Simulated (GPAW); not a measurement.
## Local fields in the dielectric function of Sr2GaSbO6 (I4/m)

Wanted: the dielectric function of Sr2GaSbO6 (I4/m), with cost.

Method: LDA and many-body steps on it, plane waves, in GPAW 26.7.0.

## (1) The starting structure

The structure is tetragonal, space group I4/m (No. 87). The conventional cell has a = 5.595 Å, b = 5.595 Å, c = 8.106 Å, α = 90.00°, β = 90.00°, γ = 90.00°. Nearest to Sr lie 12 O at 2.61 to 3.07 Å. Nearest to Ga lie 6 O at 2.00 to 2.04 Å. Nearest to Sb lie 6 O at 2.01 Å. Nearest to O lie 1 Ga at 2.00 Å and 1 Sb at 2.01 Å and 4 Sr at 2.61 to 3.07 Å. Nearest to O lie 1 Sb at 2.01 Å and 1 Ga at 2.04 Å and 4 Sr at 2.80 Å. Farther neighbours and most contacts between anions are not listed.

Structure file:

```xyz
10
Lattice="-2.7973 2.7973 4.0530 2.7973 -2.7973 4.0530 2.7973 2.7973 -4.0530" Properties=species:S:1:pos:R:3 pbc="T T T"
Sr    0.0000    2.7973    2.0265
Sr    2.7973    0.0000    2.0265
Ga    0.0000    0.0000    0.0000
Sb    0.0000    0.0000    4.0530
O     1.1671    1.6333    4.0530
O     1.6333   -1.1671    4.0530
O     1.1640    3.9644    0.0000
O     1.6302    1.1640    0.0000
O     0.0000    0.0000    6.0625
O     0.0000    0.0000    2.0435
```

The cell and positions are those that the Materials Project relaxed with its own functionals (PBE, PBE+U or r2SCAN), kept fixed. Spin-orbit coupling is left out unless a step names it.

## (2) Empty states on the mesh, 6×6×6 mesh, 168 bands

This step: GPAW 26.7.0; DFT, LDA, plane waves, PAW.

The sums over transitions need many empty states on a uniform mesh; this step solves for them.

The input, run.py:

```python
import json
import numpy as np
from gpaw.mpi import world
from gpaw import GPAW

calc = GPAW('gs.gpw').fixed_density(kpts={'size': (6, 6, 6), 'gamma': True},
    nbands=196,
    convergence={'bands': 168},
    txt='nscf.txt')
calc.write('full.gpw', mode='all')
res = {}
kpts = calc.get_ibz_k_points()
res['kpts'] = kpts
res['eigenvalues'] = [calc.get_eigenvalues(kpt=k) for k in range(len(kpts))]
res['n_electrons'] = calc.get_number_of_electrons()

if world.rank == 0:
    with open('result.json', 'w') as f:
        json.dump(res, f, default=lambda x: x.tolist())
```

The run is started by

```console
> mpirun -n 4 gpaw python run.py
```

Numbers of over 12 decimals in the logs are rounded to 6 here.

The program printed:

```text
Diagonalizing LCAO Hamiltonian
Converting LCAO to pw mode
convergence criteria:
- Maximum integral of absolute [eigenst]ate change: 4e-08 eV^2 / valence electron
maximum number of iterations: 100

SCF iterations
|iter     |     time |      energy | eigst |  dens |
|iter:   1|  |             | +3.95 |       |
|iter:   2|  |             | +2.67 |       |
|iter:   3|  |             | +1.60 |       |
[...]
|iter:  12|  |             | -6.38 |       |
|iter:  13|  |             | -7.01 |       |
|iter:  14|  |             | -7.49c|       |
SCF steps: 14
  __  _  _
 | _ |_)|_||  |
 |__||  | ||/\| - 26.7.0

Input parameters:
  mode=PW(ecut=600.0),
  convergence={'bands': 168},
  gpts=array([32, 32, 32]),
  kpts=MonkhorstPack(size=(6, 6, 6), gamma=True),
  maxiter=100,
  nbands=196,
  occupations=Occupations(name='fermi-dirac', width=0.001, fixmagmom=False),
  parallel={},
  xc=XC(name='LDA')
# Writing to full.gpw (mode='all')
  [... matrices ...]
```

It took 11 min on 4 MPI ranks of Intel Xeon Platinum 8488C (Sapphire Rapids), shared host; peak memory 2.8 GiB.

Numbers from this step:

```yaml
gap: 1.173 eV
k_of_the_valence_top: 0, 0, 0.1667
k_of_the_conduction_bottom: 0, 0, 0
least_direct_gap: 1.176 eV
k_points_computed: 112
lowest_point_of_the_top_converged_band_above_the_valence_top: 51.3706 eV
```

On this mesh the gap is 1.173 eV.

## (3) RPA response

The response function is computed on a frequency grid, with local fields up to the given cutoff.

This step: linear response, RPA, on LDA, plane waves, PAW.

The input, run.py:

```python
import json
import numpy as np
from gpaw.mpi import world
from gpaw.response.df import DielectricFunction

df = DielectricFunction('full.gpw',
    ecut=50,
    nbands=168,
    eta=0.2,
    frequencies={'type': 'nonlinear', 'domega0': 0.05, 'omega2': 10.0},
    intraband=False,
    txt='df.txt')
res = {'optical': {}, 'eels': []}
for d in 'xz':
    y0, y = df.get_dielectric_function(direction=d, xc='RPA', filename=None)
    res['optical'][d] = [y0.real, y0.imag, y.real, y.imag]
res['w'] = df.get_frequencies()
for q_c in [[0.1666666667, 0, 0], [0.5, 0, 0], [0.8333333333, 0, 0], [1.1666666667, 0, 0]]:
    res['eels'].append(df.get_eels_spectrum(q_c=q_c, xc='RPA', filename=None))

if world.rank == 0:
    with open('result.json', 'w') as f:
        json.dump(res, f, default=lambda x: x.tolist())
```

The run is started by

```console
> mpirun -n 4 gpaw python run.py
```

The program printed:

```text
Using integrator: PointIntegrator
NonLinearFrequencyDescriptor(from 0.000 to 84.961 eV, 377 points)
Nonperiodic BCs:  [False False False]
Using integrator: PointIntegrator
NonLinearFrequencyDescriptor(from 0.000 to 84.961 eV, 377 points)
Nonperiodic BCs:  [False False False]

Calculating chi0 body with:
    Ground state adapter containing:
    Number of spins: 1
    Number of kpoints: 216
    Number of irreducible kpoints: 112
    Number of completely occupied states: 37
    Number of partially occupied states: 37
    Occupied states memory: 18.5 M / cpu

    Linear response parametrization:
    q_c: [0.0, 0.0, 0.0]
    Number of frequency points: 377
    Planewave cutoff: 50.0
    Number of bands: 168
    Number of planewaves: 113
    Broadening (eta): 0.2
    comm.size: 4
    kncomm.size: 4
    blockcomm.size: 1

    Memory estimate of potentially large arrays:
        chi0_wGG: 73.454483 M / cpu
Integrating chi0 body.

Symmetries of q_c:
    Direct symmetries (Uq -> q): 2
    Indirect symmetries (TUq -> q): 0
In total 2 allowed symmetries.

  [... matrices ...]
112 groups of equivalent kpoints. 48.148148% reduction.

Integral kind: spectral function

Calculating chi0 optical extensions with:
    Ground state adapter containing:
    Number of spins: 1
    Number of kpoints: 216
    Number of irreducible kpoints: 112
    Number of completely occupied states: 37
    Number of partially occupied states: 37
    Occupied states memory: 18.5 M / cpu

    Linear response parametrization:
    Number of frequency points: 377
    Planewave cutoff: 50.0
    Number of bands: 168
    Number of planewaves: 113
    Broadening (eta): 0.2
Integrating chi0 head and wings.

Symmetries of q_c:
    Direct symmetries (Uq -> q): 2
    Indirect symmetries (TUq -> q): 0
In total 2 allowed symmetries.

  [... matrices ...]
112 groups of equivalent kpoints. 48.148148% reduction.

Integral kind: spectral function wings

Calculating chi0 body with:
    Ground state adapter containing:
    Number of spins: 1
    Number of kpoints: 216
    Number of irreducible kpoints: 112
    Number of completely occupied states: 37
    Number of partially occupied states: 37
    Occupied states memory: 18.5 M / cpu

    Linear response parametrization:
    q_c: [0.1666666667, 0.0, 0.0]
    Number of frequency points: 377
    Planewave cutoff: 50.0
    Number of bands: 168
    Number of planewaves: 105
    Broadening (eta): 0.2
    comm.size: 4
    kncomm.size: 4
    blockcomm.size: 1

    Memory estimate of potentially large arrays:
        chi0_wGG: 63.422012 M / cpu
Integrating chi0 body.

Symmetries of q_c:
    Direct symmetries (Uq -> q): 1
    Indirect symmetries (TUq -> q): 0
In total 1 allowed symmetries.

  [... matrices ...]
216 groups of equivalent kpoints. 0.0% reduction.

Integral kind: spectral function

[... 3 further calls ...]
```

Wall time 8.6 min (4 MPI ranks); peak memory 2.7 GiB.

This step gave:

| Property | Result |
| --- | --- |
| ε at zero frequency | 4.583 |
| the same without local fields | 4.846 |

The static value is 4.58.

The ε₂ has structure finer than the step of the table below, so its rows give means over 2 eV, whole bins alone (the curve runs from 0 to 39.8 eV). Peaks (eV: height): xx, no local fields 8.2: 5.36, 12.8: 3.06, 22.4: 2.75; xx, local fields 8.8: 4.79, 13.0: 2.91; zz, no local fields 7.8: 5.74, 22.2: 2.77; zz, local fields 7.8: 5.04, 12.8: 2.98.

RPA, broadening 0.2 eV. Table of ε₂ by photon energy; means over each step:

| photon energy (eV) | xx, no local fields | xx, local fields | zz, no local fields | zz, local fields |
| --- | --- | --- | --- | --- |
| 2 | 0.835 | 0.790 | 0.735 | 0.726 |
| 4 | 1.50 | 1.46 | 1.36 | 1.34 |
| 6 | 2.25 | 2.16 | 2.47 | 2.36 |
| 8 | 5.02 | 4.46 | 5.34 | 4.76 |
| 10 | 3.65 | 3.45 | 3.36 | 3.19 |
| 12 | 2.52 | 2.35 | 2.79 | 2.57 |
| 14 | 1.87 | 1.84 | 1.92 | 1.89 |
| 16 | 1.59 | 1.43 | 1.63 | 1.49 |
| 18 | 1.42 | 1.31 | 1.39 | 1.31 |
| 20 | 1.43 | 1.01 | 1.18 | 0.974 |
| 22 | 2.47 | 1.06 | 2.35 | 0.972 |
| 24 | 1.41 | 0.944 | 1.66 | 1.07 |
| 26 | 0.636 | 1.05 | 0.604 | 1.04 |
| 28 | 0.428 | 0.766 | 0.382 | 0.737 |
| 30 | 0.307 | 0.542 | 0.301 | 0.497 |
| 32 | 0.276 | 0.393 | 0.298 | 0.405 |
| 34 | 0.256 | 0.352 | 0.266 | 0.394 |
| 36 | 0.246 | 0.282 | 0.238 | 0.280 |
| 38 | 0.251 | 0.288 | 0.244 | 0.269 |

The loss function has structure finer than the step of the table below, so its rows give means over 1 eV, whole bins alone (the curve runs from 0 to 39.8 eV). Peaks (eV: height): xx 14.4: 0.728, 18.4: 0.852, 30.0: 1.51; zz 18.8: 0.872, 29.8: 1.52.

Optical limit, local fields. Table of loss function by energy loss; means over each step:

| energy loss (eV) | xx | zz |
| --- | --- | --- |
| 1 | 0.00441 | 0.00403 |
| 2 | 0.0320 | 0.0299 |
| 3 | 0.0613 | 0.0557 |
| 4 | 0.0712 | 0.0618 |
| 5 | 0.0677 | 0.0582 |
| 6 | 0.0762 | 0.0718 |
| 7 | 0.0967 | 0.0964 |
| 8 | 0.140 | 0.149 |
| 9 | 0.194 | 0.211 |
| 10 | 0.293 | 0.317 |
| 11 | 0.365 | 0.346 |
| 12 | 0.395 | 0.344 |
| 13 | 0.344 | 0.348 |
| 14 | 0.598 | 0.569 |
| 15 | 0.645 | 0.629 |
| 16 | 0.521 | 0.547 |
| 17 | 0.520 | 0.547 |
| 18 | 0.745 | 0.748 |
| 19 | 0.763 | 0.805 |
| 20 | 0.665 | 0.736 |
| 21 | 0.618 | 0.689 |
| 22 | 0.723 | 0.676 |
| 23 | 0.753 | 0.655 |
| 24 | 0.677 | 0.634 |
| 25 | 0.625 | 0.684 |
| 26 | 0.847 | 0.875 |
| 27 | 0.960 | 1.01 |
| 28 | 1.15 | 1.23 |
| 29 | 1.17 | 1.26 |
| 30 | 1.46 | 1.44 |
| 31 | 1.24 | 1.14 |
| 32 | 1.06 | 0.998 |
| 33 | 0.941 | 0.913 |
| 34 | 0.912 | 1.02 |
| 35 | 0.806 | 0.922 |
| 36 | 0.679 | 0.721 |
| 37 | 0.595 | 0.642 |
| 38 | 0.578 | 0.587 |
| 39 | 0.640 | 0.632 |

The -Im 1/eps(q) has structure finer than the step of the table below, so its rows give means over 2 eV, whole bins alone (the curve runs from 0 to 39.8 eV). Peaks (eV: height): q = 0.227 1/A 14.6: 0.703, 18.6: 0.828, 29.8: 1.45; q = 0.682 1/A 29.8: 1.30; q = 1.137 1/A 29.6: 0.969; q = 1.592 1/A 17.8: 0.356, 29.8: 0.644, 39.2: 0.716.

RPA, local fields; q along the first reciprocal vector. Table of -Im 1/eps(q) by energy loss; means over each step:

| energy loss (eV) | q = 0.227 1/A | q = 0.682 1/A | q = 1.137 1/A | q = 1.592 1/A |
| --- | --- | --- | --- | --- |
| 2 | 0.0239 | 0.00713 | 0.00338 | 0.00235 |
| 4 | 0.0649 | 0.0316 | 0.00968 | 0.00685 |
| 6 | 0.0701 | 0.0484 | 0.0212 | 0.0134 |
| 8 | 0.135 | 0.0886 | 0.0545 | 0.0349 |
| 10 | 0.284 | 0.219 | 0.136 | 0.0973 |
| 12 | 0.357 | 0.322 | 0.225 | 0.132 |
| 14 | 0.550 | 0.447 | 0.260 | 0.140 |
| 16 | 0.553 | 0.498 | 0.356 | 0.199 |
| 18 | 0.697 | 0.563 | 0.425 | 0.311 |
| 20 | 0.682 | 0.584 | 0.407 | 0.265 |
| 22 | 0.682 | 0.581 | 0.454 | 0.314 |
| 24 | 0.640 | 0.540 | 0.475 | 0.365 |
| 26 | 0.812 | 0.702 | 0.629 | 0.457 |
| 28 | 1.10 | 1.02 | 0.822 | 0.551 |
| 30 | 1.29 | 1.16 | 0.888 | 0.594 |
| 32 | 0.979 | 0.907 | 0.744 | 0.511 |
| 34 | 0.881 | 0.836 | 0.741 | 0.557 |
| 36 | 0.678 | 0.702 | 0.714 | 0.599 |
| 38 | 0.592 | 0.640 | 0.733 | 0.663 |

## (4) ALDA response

This step: linear response, ALDA, on LDA, plane waves, PAW.

run.py, as its differences from that of step 3:

```diff
@@ -14,7 +14,7 @@
 for d in 'xz':
-    y0, y = df.get_dielectric_function(direction=d, xc='RPA', filename=None)
+    y0, y = df.get_dielectric_function(direction=d, xc='ALDA', filename=None)
     res['optical'][d] = [y0.real, y0.imag, y.real, y.imag]
 res['w'] = df.get_frequencies()
-for q_c in [[0.1666666667, 0, 0], [0.5, 0, 0], [0.8333333333, 0, 0], [1.1666666667, 0, 0]]:
-    res['eels'].append(df.get_eels_spectrum(q_c=q_c, xc='RPA', filename=None))
+for q_c in [[0.8333333333, 0, 0]]:
+    res['eels'].append(df.get_eels_spectrum(q_c=q_c, xc='ALDA', filename=None))
```

The run is started by

```console
> mpirun -n 4 gpaw python run.py
```

The program printed:

```text
Using integrator: PointIntegrator
NonLinearFrequencyDescriptor(from 0.000 to 84.961 eV, 377 points)
Nonperiodic BCs:  [False False False]
Using integrator: PointIntegrator
NonLinearFrequencyDescriptor(from 0.000 to 84.961 eV, 377 points)
Nonperiodic BCs:  [False False False]

Calculating chi0 body with:
    Ground state adapter containing:
    Number of spins: 1
    Number of kpoints: 216
    Number of irreducible kpoints: 112
    Number of completely occupied states: 37
    Number of partially occupied states: 37
    Occupied states memory: 18.5 M / cpu

    Linear response parametrization:
    q_c: [0.0, 0.0, 0.0]
    Number of frequency points: 377
    Planewave cutoff: 50.0
    Number of bands: 168
    Number of planewaves: 113
    Broadening (eta): 0.2
    comm.size: 4
    kncomm.size: 4
    blockcomm.size: 1

    Memory estimate of potentially large arrays:
        chi0_wGG: 73.454483 M / cpu
Integrating chi0 body.

Symmetries of q_c:
    Direct symmetries (Uq -> q): 2
    Indirect symmetries (TUq -> q): 0
In total 2 allowed symmetries.

  [... matrices ...]
112 groups of equivalent kpoints. 48.148148% reduction.

Integral kind: spectral function

Calculating chi0 optical extensions with:
    Ground state adapter containing:
    Number of spins: 1
    Number of kpoints: 216
    Number of irreducible kpoints: 112
    Number of completely occupied states: 37
    Number of partially occupied states: 37
    Occupied states memory: 18.5 M / cpu

    Linear response parametrization:
    Number of frequency points: 377
    Planewave cutoff: 50.0
    Number of bands: 168
    Number of planewaves: 113
    Broadening (eta): 0.2
Integrating chi0 head and wings.

Symmetries of q_c:
    Direct symmetries (Uq -> q): 2
    Indirect symmetries (TUq -> q): 0
[...]
In total: 1.000000 of the surface norm square could be covered on average

    RSHE of atom 2
      (l,m)   max weight  avg weight  included
[...]
[... further lines of this kind ...]
      In total: 1.000000 of the surface norm square is covered on average
      In total: 1.000000 of the surface norm square could be covered on average

[...]
(4,-2)  0.00000000  0.00000000  yes
      (4,-1)  0.00000000  0.00000000  yes
[...]
[... further lines of this kind ...]
[...]
Calculating ALDA kernel
Calculating f(G)
    Calculating PAW corrections

[...]
[... matrices ...]

Calculating chi0 body with:
    Ground state adapter containing:
    Number of spins: 1
    Number of kpoints: 216
    Number of irreducible kpoints: 112
    Number of completely occupied states: 37
    Number of partially occupied states: 37
    Occupied states memory: 18.5 M / cpu

    Linear response parametrization:
    q_c: [0.8333333333, 0.0, 0.0]
    Number of frequency points: 377
    Planewave cutoff: 50.0
    Number of bands: 168
    Number of planewaves: 105
    Broadening (eta): 0.2
    comm.size: 4
    kncomm.size: 4
    blockcomm.size: 1

    Memory estimate of potentially large arrays:
        chi0_wGG: 63.422012 M / cpu
Integrating chi0 body.

Symmetries of q_c:
    Direct symmetries (Uq -> q): 1
    Indirect symmetries (TUq -> q): 0
In total 1 allowed symmetries.

  [... matrices ...]
216 groups of equivalent kpoints. 0.0% reduction.

Integral kind: spectral function

Calculating ALDA kernel
Calculating f(G)
    Calculating PAW corrections

[...]
RSHE of atom 8
      (l,m)   max weight  avg weight  included
      In total: 1.000000 of the surface norm square is covered on average
      In total: 1.000000 of the surface norm square could be covered on average

    RSHE of atom 9
      (l,m)   max weight  avg weight  included
      In total: 1.000000 of the surface norm square is covered on average
      In total: 1.000000 of the surface norm square could be covered on average
```

Run time: 4.1 min. Hardware: 4 MPI ranks; peak memory 2.8 GiB; 16 min of CPU time.

This step gave:

* ε at zero frequency: 4.653
* the same without local fields: 4.846

The static value is 4.65.

The ε₂ has structure finer than the step of the table below, so its rows give means over 2 eV, whole bins alone (the curve runs from 0 to 39.8 eV). Peaks (eV: height): xx, no local fields 8.2: 5.36, 12.8: 3.06, 22.4: 2.75; xx, local fields 8.2: 4.97, 13.0: 2.98; zz, no local fields 7.8: 5.74, 22.2: 2.77; zz, local fields 7.8: 5.25, 12.8: 3.07.

ALDA, broadening 0.2 eV. ε₂ against photon energy; means over each step:

| photon energy (eV) | xx, no local fields | xx, local fields | zz, no local fields | zz, local fields |
| --- | --- | --- | --- | --- |
| 2 | 0.835 | 0.793 | 0.735 | 0.727 |
| 4 | 1.50 | 1.46 | 1.36 | 1.33 |
| 6 | 2.25 | 2.19 | 2.47 | 2.36 |
| 8 | 5.02 | 4.64 | 5.34 | 4.94 |
| 10 | 3.65 | 3.50 | 3.36 | 3.23 |
| 12 | 2.52 | 2.41 | 2.79 | 2.65 |
| 14 | 1.87 | 1.87 | 1.92 | 1.91 |
| 16 | 1.59 | 1.50 | 1.63 | 1.56 |
| 18 | 1.42 | 1.35 | 1.39 | 1.34 |
| 20 | 1.43 | 1.13 | 1.18 | 1.06 |
| 22 | 2.47 | 1.14 | 2.35 | 1.06 |
| 24 | 1.41 | 1.08 | 1.66 | 1.20 |
| 26 | 0.636 | 1.20 | 0.604 | 1.17 |
| 28 | 0.428 | 0.752 | 0.382 | 0.722 |
| 30 | 0.307 | 0.495 | 0.301 | 0.458 |
| 32 | 0.276 | 0.370 | 0.298 | 0.391 |
| 34 | 0.256 | 0.324 | 0.266 | 0.358 |
| 36 | 0.246 | 0.270 | 0.238 | 0.262 |
| 38 | 0.251 | 0.280 | 0.244 | 0.260 |

(Continued in part 2 of 2.)

[Paths, hosts, dates, memory and timing lines, banners, echoed tables and standing remarks are left out of the program output.]

[Logs are printed without paths, hosts, clocks, repeated set-up lines and the standing remarks that a program may print on its own settings, such as how far it seeks lower states.]

[Runs of the session that timed out or met a known fault of the program may be left out.]

[Hosts, paths, dates, database ids (printed as entryN), source tags and the programs' standing remarks are cut or masked in the printed files.]
